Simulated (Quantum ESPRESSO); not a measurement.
# CaFeAsF: cost and accuracy of the plane-wave cutoff

Aim: see how far moments and order energies of CaFeAsF move with the plane-wave cutoff, and what each rung costs.

Calculated with Quantum ESPRESSO 7.5; PBEsol; plane waves with GBRV 1.5 PBEsol potentials, no spin-orbit coupling (settings of the first rung).

## (1) Set-up

Symmetry: Pmmn, No. 59, orthorhombic system. The conventional cell has a = 3.933 Å, b = 3.981 Å, c = 9.019 Å, α = 90.00°, β = 90.00°, γ = 90.00°. Ca has 4 F at 2.36 to 2.37 Å and 4 As at 3.21 Å nearest. Fe has 4 As at 2.51 to 2.62 Å and 4 Fe at 2.80 Å nearest. As has 4 Fe at 2.51 to 2.62 Å and 4 Ca at 3.21 Å nearest. F has 4 Ca at 2.36 to 2.37 Å nearest. Farther neighbours and most contacts between anions are not listed.

The cell comes from Materials Project 2023-11-01, a database of computed structures, and need not be the stable phase.

## (2) Rung 1, start ferro ++

Contents of pw.in:

```
&CONTROL
  calculation = 'scf'
  prefix = 'pwscf'
  outdir = './tmp'
  pseudo_dir = './pseudo'
  disk_io = 'nowf'
/
&SYSTEM
  ibrav = 0
  celldm(1) = 8
  nat = 8
  ntyp = 4
  ecutwfc = 18
  ecutrho = 126
  nbnd = 53
  occupations = 'smearing'
  smearing = 'fd'
  degauss = 0.00734986
  nspin = 2
  starting_magnetization(1) = 0
  starting_magnetization(2) = 0.175
  starting_magnetization(3) = 0
  starting_magnetization(4) = 0
/
&ELECTRONS
  conv_thr = 1.6d-08
  electron_maxstep = 150
  mixing_beta = 0.3
/
ATOMIC_SPECIES
Ca     40.0780 ca_pbesol_v1.uspp.F.UPF
Fe     55.8450 fe_pbesol_v1.5.uspp.F.UPF
As     74.9216 as_pbesol_v1.uspp.F.UPF
F      18.9984 f_pbesol_v1.4.uspp.F.UPF
CELL_PARAMETERS alat
   0.9291159745164    0.0000000000000    0.0000000000000
   0.0000000000000    0.9404401583182    0.0000000000000
   0.0000000000000    0.0000000000000    2.1304106200572
ATOMIC_POSITIONS crystal
Ca      0.5000000000    0.0000000000    0.1440950000
Ca      0.0000000000    0.5000000000    0.8559050000
Fe      0.5000000000    0.5000000000    0.4918570000
Fe      0.0000000000    0.0000000000    0.5081430000
As      0.5000000000    0.0000000000    0.6809000000
As      0.0000000000    0.5000000000    0.3191000000
F       0.5000000000    0.5000000000    0.0005490000
F       0.0000000000    0.0000000000    0.9994510000
K_POINTS automatic
8 8 4 0 0 0
```

The run is started by

```console
$ OMP_NUM_THREADS=1 mpirun -n 4 pw.x -nk 4 -in pw.in > pw.out
```

Output:

```text
Program PWSCF v.7.5 starts

     Message from routine setup:
     using ibrav=0 with symmetry is DISCOURAGED, use correct ibrav instead

     K-points division:     npool     =       4
     Subspace diagonalization in iterative solution of the eigenvalue problem:

     bravais-lattice index     =            0
     lattice parameter (alat)  =       8.0000  a.u.
     unit-cell volume          =     953.0910 (a.u.)^3
     number of atoms/cell      =            8
     number of atomic types    =            4
     number of electrons       =        76.00
     number of Kohn-Sham states=           53
     kinetic-energy cutoff     =      18.0000  Ry
     charge density cutoff     =     126.0000  Ry
     scf convergence threshold =      1.6E-08
     mixing beta               =       0.3000
     number of iterations used =            8  plain     mixing
     Exchange-correlation= SLA  PW   PSX  PSC
                           (   1   4  10   8   0   0   0)

     celldm(1)=   8.000000  celldm(2)=   0.000000  celldm(3)=   0.000000
     celldm(4)=   0.000000  celldm(5)=   0.000000  celldm(6)=   0.000000

     crystal axes: (cart. coord. in units of alat)
               a(1) = (   0.929116   0.000000   0.000000 )
               a(2) = (   0.000000   0.940440   0.000000 )
               a(3) = (   0.000000   0.000000   2.130411 )

     reciprocal axes: (cart. coord. in units 2 pi/alat)
               b(1) = (  1.076292  0.000000  0.000000 )
               b(2) = (  0.000000  1.063332  0.000000 )
               b(3) = (  0.000000  0.000000  0.469393 )

     PseudoPot. # 1 for Ca read from file:
     ca_pbesol_v1.uspp.F.UPF
     Pseudo is Ultrasoft + core correction, Zval = 10.0

     PseudoPot. # 2 for Fe read from file:
     fe_pbesol_v1.5.uspp.F.UPF
     Pseudo is Ultrasoft + core correction, Zval = 16.0

     PseudoPot. # 3 for As read from file:
     as_pbesol_v1.uspp.F.UPF
     Pseudo is Ultrasoft + core correction, Zval =  5.0

     PseudoPot. # 4 for F  read from file:
     f_pbesol_v1.4.uspp.F.UPF
     Pseudo is Ultrasoft, Zval =  7.0

     atomic species   valence    mass     pseudopotential
     Ca               10.00    40.07800     Ca( 1.00)
     Fe               16.00    55.84500     Fe( 1.00)
     As                5.00    74.92160     As( 1.00)
     F                 7.00    18.99840     F ( 1.00)

     Starting magnetic structure
     atomic species   magnetization
     Ca              0.000
     Fe              0.175
     As              0.000
     F               0.000

      8 Sym. Ops., with inversion, found ( 4 have fractional translation)

   Cartesian axes

     site n.     atom                  positions (alat units)
         1        Ca     tau(   1) = (   0.4645580   0.0000000   0.3069815  )
         2        Ca     tau(   2) = (   0.0000000   0.4702201   1.8234291  )
         3        Fe     tau(   3) = (   0.4645580   0.4702201   1.0478574  )
         4        Fe     tau(   4) = (   0.0000000   0.0000000   1.0825532  )
         5        As     tau(   5) = (   0.4645580   0.0000000   1.4505966  )
         6        As     tau(   6) = (   0.0000000   0.4702201   0.6798140  )
         7        F      tau(   7) = (   0.4645580   0.4702201   0.0011696  )
         8        F      tau(   8) = (   0.0000000   0.0000000   2.1292410  )

     number of k points=    75  Fermi-Dirac smearing, width (Ry)=  0.0073
                       cart. coord. in units 2pi/alat
        k(    1) = (   0.0000000   0.0000000   0.0000000), wk =   0.0039062
        k(    2) = (   0.0000000   0.0000000   0.1173483), wk =   0.0078125
        k(    3) = (   0.0000000   0.0000000  -0.2346965), wk =   0.0039062
        k(    4) = (   0.0000000   0.1329165   0.0000000), wk =   0.0078125
        k(    5) = (   0.0000000   0.1329165   0.1173483), wk =   0.0156250
        [... 70 further k-points ...]

     Dense  grid:    22765 G-vectors     FFT dimensions: (  30,  30,  64)

     Smooth grid:     9815 G-vectors     FFT dimensions: (  24,  24,  48)

     Check: negative core charge=   -0.000153
     Generating pointlists ...
     new r_m :   0.2300 (alat units)  1.8396 (a.u.) for type    1
     new r_m :   0.2445 (alat units)  1.9558 (a.u.) for type    2
     new r_m :   0.2445 (alat units)  1.9558 (a.u.) for type    3
     new r_m :   0.2300 (alat units)  1.8396 (a.u.) for type    4

     Initial potential from superposition of free atoms

     starting charge      73.9892, renormalised to      76.0000
     Starting wfcs are   62 randomized atomic wfcs

     Self-consistent Calculation

     iteration #  1     ecut=    18.00 Ry     beta= 0.30
     Davidson diagonalization with overlap
     ethr =  1.00E-02,  avg # of iterations =  4.9

     total energy              =    -778.97224438 Ry
     estimated scf accuracy    <      98.09285768 Ry

     total magnetization       =     0.65 Bohr mag/cell
     absolute magnetization    =     0.86 Bohr mag/cell

     iteration #  2     ecut=    18.00 Ry     beta= 0.30
     Davidson diagonalization with overlap
     ethr =  1.00E-02,  avg # of iterations =  7.1

     total energy              =    -809.61209177 Ry
     estimated scf accuracy    <     414.31367845 Ry

     total magnetization       =     0.01 Bohr mag/cell
     absolute magnetization    =     0.10 Bohr mag/cell

     [... further iterations left out ...]

     iteration # 19     ecut=    18.00 Ry     beta= 0.30
     Davidson diagonalization with overlap
     ethr =  2.75E-10,  avg # of iterations =  2.1

     total energy              =    -822.27208266 Ry
     estimated scf accuracy    <       0.00000006 Ry

     total magnetization       =     2.52 Bohr mag/cell
     absolute magnetization    =     2.89 Bohr mag/cell

     iteration # 20     ecut=    18.00 Ry     beta= 0.30
     Davidson diagonalization with overlap
     ethr =  8.14E-11,  avg # of iterations =  3.2

     Magnetic moment per site  (integrated on atomic sphere of radius R)
     atom   1 (R=0.230)  charge=  7.5976  magn=  0.0015
     atom   2 (R=0.230)  charge=  7.5976  magn=  0.0015
     atom   3 (R=0.244)  charge= 14.4644  magn=  1.2941
     atom   4 (R=0.244)  charge= 14.4644  magn=  1.2941
     atom   5 (R=0.244)  charge=  2.7997  magn= -0.0506
     atom   6 (R=0.244)  charge=  2.7997  magn= -0.0506
     atom   7 (R=0.230)  charge=  7.0648  magn=  0.0001
     atom   8 (R=0.230)  charge=  7.0648  magn=  0.0001

     End of self-consistent calculation

     Number of k-points >= 100: set verbosity='high' to print the bands.

     the Fermi energy is     8.8363 ev

!    total energy              =    -822.27209471 Ry
     estimated scf accuracy    <       0.00000001 Ry
     smearing contrib. (-TS)   =      -0.01302031 Ry
     internal energy E=F+TS    =    -822.25907441 Ry

     The total energy is F=E-TS. E is the sum of the following terms:
     one-electron contribution =    -510.94925281 Ry
     hartree contribution      =     281.37721043 Ry
     xc contribution           =    -160.59964666 Ry
     ewald contribution        =    -432.08738537 Ry

     total magnetization       =     2.51 Bohr mag/cell
     absolute magnetization    =     2.89 Bohr mag/cell

     convergence has been achieved in  20 iterations

=------------------------------------------------------------------------------=
   JOB DONE.
=------------------------------------------------------------------------------=
```

Elapsed: 1.9 min, on 4 MPI ranks of Arm Neoverse V1, shared host; peak memory 0.48 GiB.

Spin moment in the atom's sphere by atom:

```tsv
atom	spin moment in the atom's sphere (μB)
Ca1	0.00
Ca2	0.00
Fe3	1.29
Fe4	1.29
As5	-0.05
As6	-0.05
F7	0.00
F8	0.00
```

This step gave:

* magnetization: 2.515 μB
* final state: ferromagnetic

## (3) Rung 1, start antiferro +-

pw.in, as its differences from that of step 2:

```diff
@@ -11,6 +11,6 @@
   nat = 8
-  ntyp = 4
+  ntyp = 5
   ecutwfc = 18
   ecutrho = 126
-  nbnd = 53
+  nbnd = 50
   occupations = 'smearing'
@@ -21,4 +21,5 @@
   starting_magnetization(2) = 0.175
-  starting_magnetization(3) = 0
+  starting_magnetization(3) = -0.175
   starting_magnetization(4) = 0
+  starting_magnetization(5) = 0
 /
@@ -31,3 +32,4 @@
 Ca     40.0780 ca_pbesol_v1.uspp.F.UPF
-Fe     55.8450 fe_pbesol_v1.5.uspp.F.UPF
+Fe1    55.8450 fe_pbesol_v1.5.uspp.F.UPF
+Fe2    55.8450 fe_pbesol_v1.5.uspp.F.UPF
 As     74.9216 as_pbesol_v1.uspp.F.UPF
@@ -41,4 +43,4 @@
 Ca      0.0000000000    0.5000000000    0.8559050000
-Fe      0.5000000000    0.5000000000    0.4918570000
-Fe      0.0000000000    0.0000000000    0.5081430000
+Fe1     0.5000000000    0.5000000000    0.4918570000
+Fe2     0.0000000000    0.0000000000    0.5081430000
 As      0.5000000000    0.0000000000    0.6809000000
```

Output:

```text
     [... lines left out ...]
Program PWSCF v.7.5 starts
     [... lines left out ...]
     number of atoms/cell      =            8
     [... lines left out ...]
     number of electrons       =        76.00
     number of Kohn-Sham states=           50
     kinetic-energy cutoff     =      18.0000  Ry
     charge density cutoff     =     126.0000  Ry
     scf convergence threshold =      1.6E-08
     [... lines left out ...]
      4 Sym. Ops. (no inversion) found
     [... lines left out ...]
     number of k points=    75  Fermi-Dirac smearing, width (Ry)=  0.0073
     [... lines left out ...]
     iteration # 21     ecut=    18.00 Ry     beta= 0.30
     [... lines left out ...]
     Magnetic moment per site  (integrated on atomic sphere of radius R)
     atom   1 (R=0.230)  charge=  7.5958  magn=  0.0000
     atom   2 (R=0.230)  charge=  7.5951  magn= -0.0000
     atom   3 (R=0.244)  charge= 14.4517  magn=  2.1814
     atom   4 (R=0.244)  charge= 14.4514  magn= -2.1819
     atom   5 (R=0.244)  charge=  2.8207  magn=  0.0042
     atom   6 (R=0.244)  charge=  2.8222  magn= -0.0043
     atom   7 (R=0.230)  charge=  7.0637  magn= -0.0028
     atom   8 (R=0.230)  charge=  7.0631  magn=  0.0028
     [... lines left out ...]
     the Fermi energy is     8.8611 ev
!    total energy              =    -822.29099377 Ry
     estimated scf accuracy    <       0.00000002 Ry
     smearing contrib. (-TS)   =      -0.01226970 Ry
     [... lines left out ...]
     total magnetization       =    -0.00 Bohr mag/cell
     absolute magnetization    =     4.76 Bohr mag/cell
     convergence has been achieved in  21 iterations
```

Run time: 1.9 min. Hardware: 4 MPI ranks; peak memory 0.46 GiB; 7.4 min of CPU time.

Spin moment in the atom's sphere by atom:

```tsv
atom	spin moment in the atom's sphere (μB)
Ca1	0.00
Ca2	0.00
Fe3	2.18
Fe4	-2.18
As5	0.00
As6	0.00
F7	0.00
F8	0.00
```

This step gave:

- magnetization: 0 μB
- final state: antiferromagnetic

## (4) Rung 2, start ferro ++

pw.in, as its differences from that of step 3:

```diff
@@ -11,6 +11,6 @@
   nat = 8
-  ntyp = 5
-  ecutwfc = 18
-  ecutrho = 126
-  nbnd = 50
+  ntyp = 4
+  ecutwfc = 24
+  ecutrho = 168
+  nbnd = 53
   occupations = 'smearing'
@@ -21,5 +21,4 @@
   starting_magnetization(2) = 0.175
-  starting_magnetization(3) = -0.175
+  starting_magnetization(3) = 0
   starting_magnetization(4) = 0
-  starting_magnetization(5) = 0
 /
@@ -32,4 +31,3 @@
 Ca     40.0780 ca_pbesol_v1.uspp.F.UPF
-Fe1    55.8450 fe_pbesol_v1.5.uspp.F.UPF
-Fe2    55.8450 fe_pbesol_v1.5.uspp.F.UPF
+Fe     55.8450 fe_pbesol_v1.5.uspp.F.UPF
 As     74.9216 as_pbesol_v1.uspp.F.UPF
@@ -43,4 +41,4 @@
 Ca      0.0000000000    0.5000000000    0.8559050000
-Fe1     0.5000000000    0.5000000000    0.4918570000
-Fe2     0.0000000000    0.0000000000    0.5081430000
+Fe      0.5000000000    0.5000000000    0.4918570000
+Fe      0.0000000000    0.0000000000    0.5081430000
 As      0.5000000000    0.0000000000    0.6809000000
```

Output:

```text
     [... lines left out ...]
Program PWSCF v.7.5 starts
     [... lines left out ...]
     number of atoms/cell      =            8
     [... lines left out ...]
     number of electrons       =        76.00
     number of Kohn-Sham states=           53
     kinetic-energy cutoff     =      24.0000  Ry
     charge density cutoff     =     168.0000  Ry
     scf convergence threshold =      1.6E-08
     [... lines left out ...]
      8 Sym. Ops., with inversion, found ( 4 have fractional translation)
     [... lines left out ...]
     number of k points=    75  Fermi-Dirac smearing, width (Ry)=  0.0073
     [... lines left out ...]
     iteration # 19     ecut=    24.00 Ry     beta= 0.30
     [... lines left out ...]
     Magnetic moment per site  (integrated on atomic sphere of radius R)
     atom   1 (R=0.230)  charge=  7.5900  magn=  0.0065
     atom   2 (R=0.230)  charge=  7.5900  magn=  0.0065
     atom   3 (R=0.244)  charge= 14.3032  magn=  2.7991
     atom   4 (R=0.244)  charge= 14.3032  magn=  2.7991
     atom   5 (R=0.244)  charge=  2.8287  magn= -0.0037
     atom   6 (R=0.244)  charge=  2.8287  magn= -0.0037
     atom   7 (R=0.230)  charge=  7.0526  magn=  0.0053
     atom   8 (R=0.230)  charge=  7.0526  magn=  0.0053
     [... lines left out ...]
     the Fermi energy is     8.7466 ev
!    total energy              =    -827.04041796 Ry
     estimated scf accuracy    <          5.2E-09 Ry
     smearing contrib. (-TS)   =      -0.01154659 Ry
     [... lines left out ...]
     total magnetization       =     5.88 Bohr mag/cell
     absolute magnetization    =     6.13 Bohr mag/cell
     convergence has been achieved in  19 iterations
```

The job ended after 2.6 min (4 MPI ranks; peak memory 0.61 GiB; 11 min of CPU time).

This step gave:

| Quantity | Value |
| --- | --- |
| magnetization | 5.877 μB |
| final state | ferromagnetic |
| largest moment | 2.799 μB |

## (5) Rung 2, start antiferro +-

pw.in, as its differences from that of step 4:

```diff
@@ -11,6 +11,6 @@
   nat = 8
-  ntyp = 4
+  ntyp = 5
   ecutwfc = 24
   ecutrho = 168
-  nbnd = 53
+  nbnd = 50
   occupations = 'smearing'
@@ -21,4 +21,5 @@
   starting_magnetization(2) = 0.175
-  starting_magnetization(3) = 0
+  starting_magnetization(3) = -0.175
   starting_magnetization(4) = 0
+  starting_magnetization(5) = 0
 /
@@ -31,3 +32,4 @@
 Ca     40.0780 ca_pbesol_v1.uspp.F.UPF
-Fe     55.8450 fe_pbesol_v1.5.uspp.F.UPF
+Fe1    55.8450 fe_pbesol_v1.5.uspp.F.UPF
+Fe2    55.8450 fe_pbesol_v1.5.uspp.F.UPF
 As     74.9216 as_pbesol_v1.uspp.F.UPF
@@ -41,4 +43,4 @@
 Ca      0.0000000000    0.5000000000    0.8559050000
-Fe      0.5000000000    0.5000000000    0.4918570000
-Fe      0.0000000000    0.0000000000    0.5081430000
+Fe1     0.5000000000    0.5000000000    0.4918570000
+Fe2     0.0000000000    0.0000000000    0.5081430000
 As      0.5000000000    0.0000000000    0.6809000000
```

Output:

```text
     [... lines left out ...]
Program PWSCF v.7.5 starts
     [... lines left out ...]
     number of atoms/cell      =            8
     [... lines left out ...]
     number of electrons       =        76.00
     number of Kohn-Sham states=           50
     kinetic-energy cutoff     =      24.0000  Ry
     charge density cutoff     =     168.0000  Ry
     scf convergence threshold =      1.6E-08
     [... lines left out ...]
      4 Sym. Ops. (no inversion) found
     [... lines left out ...]
     number of k points=    75  Fermi-Dirac smearing, width (Ry)=  0.0073
     [... lines left out ...]
     iteration # 22     ecut=    24.00 Ry     beta= 0.30
     [... lines left out ...]
     Magnetic moment per site  (integrated on atomic sphere of radius R)
     atom   1 (R=0.230)  charge=  7.5891  magn=  0.0003
     atom   2 (R=0.230)  charge=  7.5891  magn= -0.0003
     atom   3 (R=0.244)  charge= 14.3219  magn=  2.6125
     atom   4 (R=0.244)  charge= 14.3219  magn= -2.6124
     atom   5 (R=0.244)  charge=  2.8285  magn=  0.0037
     atom   6 (R=0.244)  charge=  2.8286  magn= -0.0037
     atom   7 (R=0.230)  charge=  7.0528  magn= -0.0022
     atom   8 (R=0.230)  charge=  7.0528  magn=  0.0022
     [... lines left out ...]
     the Fermi energy is     9.1080 ev
!    total energy              =    -827.04511466 Ry
     estimated scf accuracy    <       0.00000001 Ry
     smearing contrib. (-TS)   =      -0.01287089 Ry
     [... lines left out ...]
     total magnetization       =     0.00 Bohr mag/cell
     absolute magnetization    =     5.74 Bohr mag/cell
     convergence has been achieved in  22 iterations
```

Run time: 2.7 min. Hardware: 4 MPI ranks; peak memory 0.61 GiB.

Read from the output:

| Item | Value |
| --- | --- |
| magnetization | 0 μB |
| final state | antiferromagnetic |
| largest moment | 2.612 μB |

## (6) Rung 3, start ferro ++

pw.in, as its differences from that of step 5:

```diff
@@ -11,6 +11,6 @@
   nat = 8
-  ntyp = 5
-  ecutwfc = 24
-  ecutrho = 168
-  nbnd = 50
+  ntyp = 4
+  ecutwfc = 32
+  ecutrho = 224
+  nbnd = 53
   occupations = 'smearing'
@@ -21,5 +21,4 @@
   starting_magnetization(2) = 0.175
-  starting_magnetization(3) = -0.175
+  starting_magnetization(3) = 0
   starting_magnetization(4) = 0
-  starting_magnetization(5) = 0
 /
@@ -32,4 +31,3 @@
 Ca     40.0780 ca_pbesol_v1.uspp.F.UPF
-Fe1    55.8450 fe_pbesol_v1.5.uspp.F.UPF
-Fe2    55.8450 fe_pbesol_v1.5.uspp.F.UPF
+Fe     55.8450 fe_pbesol_v1.5.uspp.F.UPF
 As     74.9216 as_pbesol_v1.uspp.F.UPF
@@ -43,4 +41,4 @@
 Ca      0.0000000000    0.5000000000    0.8559050000
-Fe1     0.5000000000    0.5000000000    0.4918570000
-Fe2     0.0000000000    0.0000000000    0.5081430000
+Fe      0.5000000000    0.5000000000    0.4918570000
+Fe      0.0000000000    0.0000000000    0.5081430000
 As      0.5000000000    0.0000000000    0.6809000000
```

Output:

```text
     [... lines left out ...]
Program PWSCF v.7.5 starts
     [... lines left out ...]
     number of atoms/cell      =            8
     [... lines left out ...]
     number of electrons       =        76.00
     number of Kohn-Sham states=           53
     kinetic-energy cutoff     =      32.0000  Ry
     charge density cutoff     =     224.0000  Ry
     scf convergence threshold =      1.6E-08
     [... lines left out ...]
      8 Sym. Ops., with inversion, found ( 4 have fractional translation)
     [... lines left out ...]
     number of k points=    75  Fermi-Dirac smearing, width (Ry)=  0.0073
     [... lines left out ...]
     iteration # 19     ecut=    32.00 Ry     beta= 0.30
     [... lines left out ...]
     Magnetic moment per site  (integrated on atomic sphere of radius R)
     atom   1 (R=0.230)  charge=  7.5906  magn=  0.0060
     atom   2 (R=0.230)  charge=  7.5906  magn=  0.0060
     atom   3 (R=0.244)  charge= 14.2884  magn=  2.7942
     atom   4 (R=0.244)  charge= 14.2884  magn=  2.7942
     atom   5 (R=0.244)  charge=  2.8305  magn= -0.0088
     atom   6 (R=0.244)  charge=  2.8305  magn= -0.0088
     atom   7 (R=0.230)  charge=  7.0622  magn=  0.0049
     atom   8 (R=0.230)  charge=  7.0622  magn=  0.0049
     [... lines left out ...]
     the Fermi energy is     8.7750 ev
!    total energy              =    -827.72472510 Ry
     estimated scf accuracy    <          9.8E-09 Ry
     smearing contrib. (-TS)   =      -0.01120378 Ry
     [... lines left out ...]
     total magnetization       =     5.84 Bohr mag/cell
     absolute magnetization    =     6.12 Bohr mag/cell
     convergence has been achieved in  19 iterations
```

Elapsed: 3.9 min, on 4 MPI ranks; peak memory 0.86 GiB.

This step gave:

| Property | Result |
| --- | --- |
| magnetization | 5.84 μB |
| final state | ferromagnetic |
| largest moment | 2.794 μB |

(Part 1 of 2 ends here.)

[Logs and program files are shortened in this print: banners, set-up blocks, solver, clock and traceback lines can be left out without a mark of their own.]

[Logs are printed without paths, hosts, clocks, repeated set-up lines and the standing remarks that a program may print on its own settings, such as how far it seeks lower states.]

[Hosts, paths, dates, database ids (printed as entryN), source tags and the programs' standing remarks are cut or masked in the printed files.]

[Where a cell is said to come from a database of computed structures, the database is the Materials Project.]
